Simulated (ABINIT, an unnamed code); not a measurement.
## How the form of the self-energy moves the gap of KI (Cmcm)

How much does the gap of KI (Cmcm) depend on the approximation to the self-energy?

Program: ABINIT 10.8.3. Level of theory: LDA and many-body steps on it, plane waves. Results are calculated unless marked as measured.

This is a report of a sequence of runs, with most program output left out.

## 1. The starting structure

Symmetry: Cmcm, No. 63, orthorhombic system. Conventional cell: a = 5.025 Å, b = 8.510 Å, c = 8.677 Å, α = 90.00°, β = 90.00°, γ = 90.00°. Nearest to K lie 6 I at 3.59 to 3.62 Å. I has 6 K at 3.59 to 3.62 Å nearest. Farther neighbours and most contacts between anions are not listed.

The cell and positions are those that the Materials Project relaxed with its own functionals (PBE, PBE+U or r2SCAN), kept fixed. This is not the form that KI usually takes at ambient conditions. Spin-orbit coupling is left out unless a step names it.

## 2. Empty states on the mesh, 3×3×1 mesh, 347 bands

This step: ABINIT 10.8.3; DFT, LDA, plane waves, norm-conserving pseudopotentials.

The sums over transitions need many empty states on a uniform mesh; this step solves for them.

run.abi

```
acell 3*1.0 Angstrom
rprim 
  2.512660000000 -4.255227000000 0.000000000000
  2.512660000000 4.255227000000 0.000000000000
  0.000000000000 0.000000000000 8.676589000000
ntypat 2
znucl 19 53
natom 4
typat 1 1 2 2
xred 
  0.500000000000 0.500000000000 0.500000000000
  0.500000000000 0.500000000000 0.000000000000
  0.840230000000 0.159770000000 0.250000000000
  0.159770000000 0.840230000000 0.750000000000
pp_dirpath "pseudos"
pseudos "K.upf, I.upf"
ecut 32
ngkpt 3 3 1
nshiftk 1
shiftk 0 0 0
kptopt 1
chksymbreak 0
iscf -2
irdden 1
istwfk *1
nband 347
nbdbuf 30
tolwfr 1e-09
nstep 60
prtvol 0
indata_prefix "in"
outdata_prefix "out"
tmpdata_prefix "tmp"
```

Command:

```
$ OMP_NUM_THREADS=1 mpirun -n 4 abinit run.abi > log
```

Wall time 4.1 min (4 MPI ranks of Arm Neoverse V1, shared host); peak memory 0.66 GiB; 16 min of CPU time.

Numbers from this step:

| Item | Value |
| --- | --- |
| gap | 3.387 eV |
| k of the valence top | 0, 0, 0 |
| k of the conduction bottom | 0, 0, 0 |
| least direct gap | 3.387 eV |
| k points computed | 4 |
| lowest point of the top converged band, above the valence top | 75.0553 eV |

On this mesh the gap is 3.387 eV.

The density comes from a self-consistent run that is not shown.

## 3. Screening, 3×3×1 mesh, 138 bands, screening to 114.3 eV

The RPA dielectric matrix is built and inverted for each q.

This step: RPA screening on LDA, plane waves, norm-conserving pseudopotentials.

Changes to run.abi since step 2:

```diff
@@ -22,10 +22,11 @@
 chksymbreak 0
-iscf -2
-irdden 1
 istwfk *1
-nband 347
-nbdbuf 30
-tolwfr 1e-09
-nstep 60
-prtvol 0
+occopt 1
+irdwfk 1
+optdriver 3
+nband 138
+ecuteps 4.2
+inclvkb 2
+awtr 1
+symchi 1
 indata_prefix "in"
```

Wall time 33 s (4 MPI ranks); peak memory 1.2 GiB; 2.2 min of CPU time.

This step gave:

```
ε∞ with local fields, on this mesh, along the program's q direction : 2.917
the same without local fields                                       : 3.552
plasma frequency                                                    : 15.42 eV
plane waves in the screening matrix                                 : 533
```

Local fields lower ε∞ by 18 %. On a Γ-centred mesh this coarse the value itself is usually too large, while a short band sum pulls it down.

## 4. G0W0, Godby-Needs plasmon pole

The self-energy is evaluated for the states that the input lists, and the levels follow from it, in one-shot runs by the linearised quasiparticle equation.

This step: G0W0 on LDA, plane waves, norm-conserving pseudopotentials.

Changes to run.abi since step 3:

```diff
@@ -25,8 +25,15 @@
 irdwfk 1
-optdriver 3
+optdriver 4
 nband 138
+gwcalctyp 0
+ecutsigx 32
+symsigma 1
+nkptgw 1
+kptgw 
+  0.0000000000 0.0000000000 0.0000000000
+bdgw 
+  15 18
 ecuteps 4.2
-inclvkb 2
-awtr 1
-symchi 1
+irdscr 1
+ppmodel 1
 indata_prefix "in"
```

Run time: 11 s. Hardware: 4 MPI ranks; peak memory 1.1 GiB.

Numbers from this step:

| Item | Value |
| --- | --- |
| G0W0 gap on the points computed | 5.562 eV |
| starting gap on the mesh | 3.387 eV |
| k of the valence top | 0, 0, 0 |
| k of the conduction bottom | 0, 0, 0 |
| Z at the valence top | 0.805 |
| Z at the conduction bottom | 0.844 |
| least direct G0W0 gap on the computed points | 5.562 eV |

The gap on the mesh goes from 3.39 eV to 5.56 eV, a correction of +2.18 eV.

## 5. G0W0, Hybertsen-Louie plasmon pole

Changes to run.abi since step 4:

```diff
@@ -37,3 +37,3 @@
 irdscr 1
-ppmodel 1
+ppmodel 2
 indata_prefix "in"
```

The job ended after 11 s (4 MPI ranks; peak memory 1.1 GiB; 43 s of CPU time).

This step gave:

```
G0W0 gap on the points computed              : 5.636 eV
starting gap on the mesh                     : 3.387 eV
k of the valence top                         : 0, 0, 0
k of the conduction bottom                   : 0, 0, 0
Z at the valence top                         : 0.846
Z at the conduction bottom                   : 0.872
least direct G0W0 gap on the computed points : 5.636 eV
```

Against G0W0 in ABINIT (3×3×1 mesh, 138 bands, screening to 114.3 eV, Godby-Needs plasmon pole), the gap moves by +0.074 eV.

## 6. G0W0, von der Linden-Horsch plasmon pole

Changes to run.abi since step 5:

```diff
@@ -37,3 +37,3 @@
 irdscr 1
-ppmodel 2
+ppmodel 3
 indata_prefix "in"
```

The job ended after 10 s (4 MPI ranks; peak memory 0.93 GiB; 41 s of CPU time).

Numbers from this step:

```
G0W0 gap on the points computed              : 5.687 eV
starting gap on the mesh                     : 3.387 eV
k of the valence top                         : 0, 0, 0
k of the conduction bottom                   : 0, 0, 0
least direct G0W0 gap on the computed points : 5.687 eV
```

Against G0W0 in ABINIT (3×3×1 mesh, 138 bands, screening to 114.3 eV, Godby-Needs plasmon pole), the gap moves by +0.125 eV.

## 7. One-shot Hartree-Fock

This step: one-shot Hartree-Fock on LDA, plane waves, norm-conserving pseudopotentials.

Changes to run.abi since step 6:

```diff
@@ -26,4 +26,4 @@
 optdriver 4
-nband 138
-gwcalctyp 0
+nband 20
+gwcalctyp 5
 ecutsigx 32
@@ -35,5 +35,4 @@
   15 18
-ecuteps 4.2
-irdscr 1
-ppmodel 3
+ixc_sigma 40
+fftgw 31
 indata_prefix "in"
```

Wall time 3.4 s (4 MPI ranks); peak memory 0.59 GiB.

Numbers from this step:

```
quasiparticle gap on the points computed              : 10.39 eV
starting gap on the mesh                              : 3.387 eV
k of the valence top                                  : 0, 0, 0
k of the conduction bottom                            : 0, 0, 0
least direct quasiparticle gap on the computed points : 10.39 eV
```

Against G0W0 in ABINIT (3×3×1 mesh, 138 bands, screening to 114.3 eV, Godby-Needs plasmon pole), the gap moves by +4.824 eV.

## 8. Screening, 3×3×1 mesh, 138 bands, screening to 114.3 eV

This step: RPA screening on LDA, plane waves, norm-conserving pseudopotentials.

Changes to run.abi since step 7:

```diff
@@ -25,14 +25,14 @@
 irdwfk 1
-optdriver 4
-nband 20
-gwcalctyp 5
-ecutsigx 32
-symsigma 1
-nkptgw 1
-kptgw 
-  0.0000000000 0.0000000000 0.0000000000
-bdgw 
-  15 18
-ixc_sigma 40
-fftgw 31
+optdriver 3
+nband 138
+ecuteps 4.2
+inclvkb 2
+awtr 1
+symchi 1
+gwcalctyp 2
+nfreqre 16
+freqremax 40 eV
+nfreqim 8
+spmeth 1
+nomegasf 120
 indata_prefix "in"
```

Elapsed: 54 s, on 4 MPI ranks; peak memory 2.8 GiB; 3.6 min of CPU time.

This step gave:

```
ε∞ with local fields, on this mesh, along the program's q direction : 2.924
the same without local fields                                       : 3.560
plasma frequency                                                    : 15.42 eV
plane waves in the screening matrix                                 : 533
```

## 9. G0W0, contour deformation

This step: G0W0 on LDA, plane waves, norm-conserving pseudopotentials.

Changes to run.abi since step 8:

```diff
@@ -25,14 +25,15 @@
 irdwfk 1
-optdriver 3
+optdriver 4
 nband 138
+gwcalctyp 2
+ecutsigx 32
+symsigma 1
+nkptgw 1
+kptgw 
+  0.0000000000 0.0000000000 0.0000000000
+bdgw 
+  15 18
 ecuteps 4.2
-inclvkb 2
-awtr 1
-symchi 1
-gwcalctyp 2
-nfreqre 16
-freqremax 40 eV
-nfreqim 8
-spmeth 1
-nomegasf 120
+irdscr 1
+gwmem 01
 indata_prefix "in"
```

Elapsed: 8.1 s, on 4 MPI ranks; peak memory 1.2 GiB; 32 s of CPU time.

This step gave:

- G0W0 gap on the points computed: 5.495 eV
- starting gap on the mesh: 3.387 eV
- k of the valence top: 0, 0, 0
- k of the conduction bottom: 0, 0, 0
- least direct G0W0 gap on the computed points: 5.495 eV

Against G0W0 in ABINIT (3×3×1 mesh, 138 bands, screening to 114.3 eV, Godby-Needs plasmon pole), the gap moves by −0.067 eV.

## 10. Side by side

Times are wall times on 4 MPI ranks of Arm Neoverse V1, shared host, good to a factor of about two. A run's time includes the screening step that it read.

| run | mesh | bands | screening cutoff (eV) | DFT gap (eV) | gap on the mesh (eV) | direct (eV) | ε∞ used | time |
| --- | --- | --- | --- | --- | --- | --- | --- | --- |
| G0W0, Godby-Needs plasmon pole | 3×3×1 | 138 | 114.3 | 3.387 | 5.562 | 5.562 | 2.92 | 44 s |
| G0W0, Hybertsen-Louie plasmon pole | 3×3×1 | 138 | 114.3 | 3.387 | 5.636 | 5.636 | 2.92 | 44 s |
| G0W0, von der Linden-Horsch plasmon pole | 3×3×1 | 138 | 114.3 | 3.387 | 5.687 | 5.687 | 2.92 | 44 s |
| one-shot Hartree-Fock | 3×3×1 | - | - | 3.387 | 10.386 | 10.386 | - | 3.4 s |
| G0W0, contour deformation | 3×3×1 | 138 | 114.3 | 3.387 | 5.495 | 5.495 | 2.92 | 63 s |

## 11. Summary of results

```json
{"G0W0, Godby-Needs plasmon pole": "5.562 eV", "G0W0, Hybertsen-Louie plasmon pole": "5.636 eV", "G0W0, von der Linden-Horsch plasmon pole": "5.687 eV", "one-shot Hartree-Fock": "10.386 eV", "G0W0, contour deformation": "5.495 eV", "known limits": "not at the basis limit; no spin-orbit coupling; coarse k mesh"}
```

G0W0, Hybertsen-Louie plasmon pole: +0.074 eV against G0W0, Godby-Needs plasmon pole. G0W0, von der Linden-Horsch plasmon pole: +0.125 eV against G0W0, Godby-Needs plasmon pole. One-shot Hartree-Fock: +4.824 eV against G0W0, Godby-Needs plasmon pole. G0W0, contour deformation: −0.067 eV against G0W0, Godby-Needs plasmon pole. Bare exchange alone opens the gap to 10.39 eV; against G0W0, correlation takes back 4.82 eV. Bands and cutoff are finite, so the gap is not at the basis limit. The miss can reach some tenths of an eV and take either sign; the mesh is an error of its own. In the G0W0 runs levels were corrected at 1 k point alone, so a gap called «on the mesh» is the least over those, and an edge elsewhere would be missed. The 3×3×1 mesh is coarse for this cell, which bears on the long-range parts of exchange and screening. The many-body steps are scalar-relativistic: spin-orbit coupling is not in them.

[Paths, hosts, dates, memory and timing lines, banners, echoed tables and standing remarks are left out of the program output.]

[Logs are printed without paths, hosts, clocks, repeated set-up lines and the standing remarks that a program may print on its own settings, such as how far it seeks lower states.]

[Runs of the session that timed out or met a known fault of the program may be left out.]

[Hosts, paths, dates, database ids (printed as entryN), source tags and the programs' standing remarks are cut or masked in the printed files.]

[G0W0 gaps are taken among the corrected bands and points alone; a level outside them can change the order at an edge.]

[Where the unnamed code stands beside ABINIT at settings called matched, ABINIT's density can come from a denser mesh and the files from another edition; pairs whose starting gaps differed by over 0.03 eV were left out, so agreement reads better than it is.]
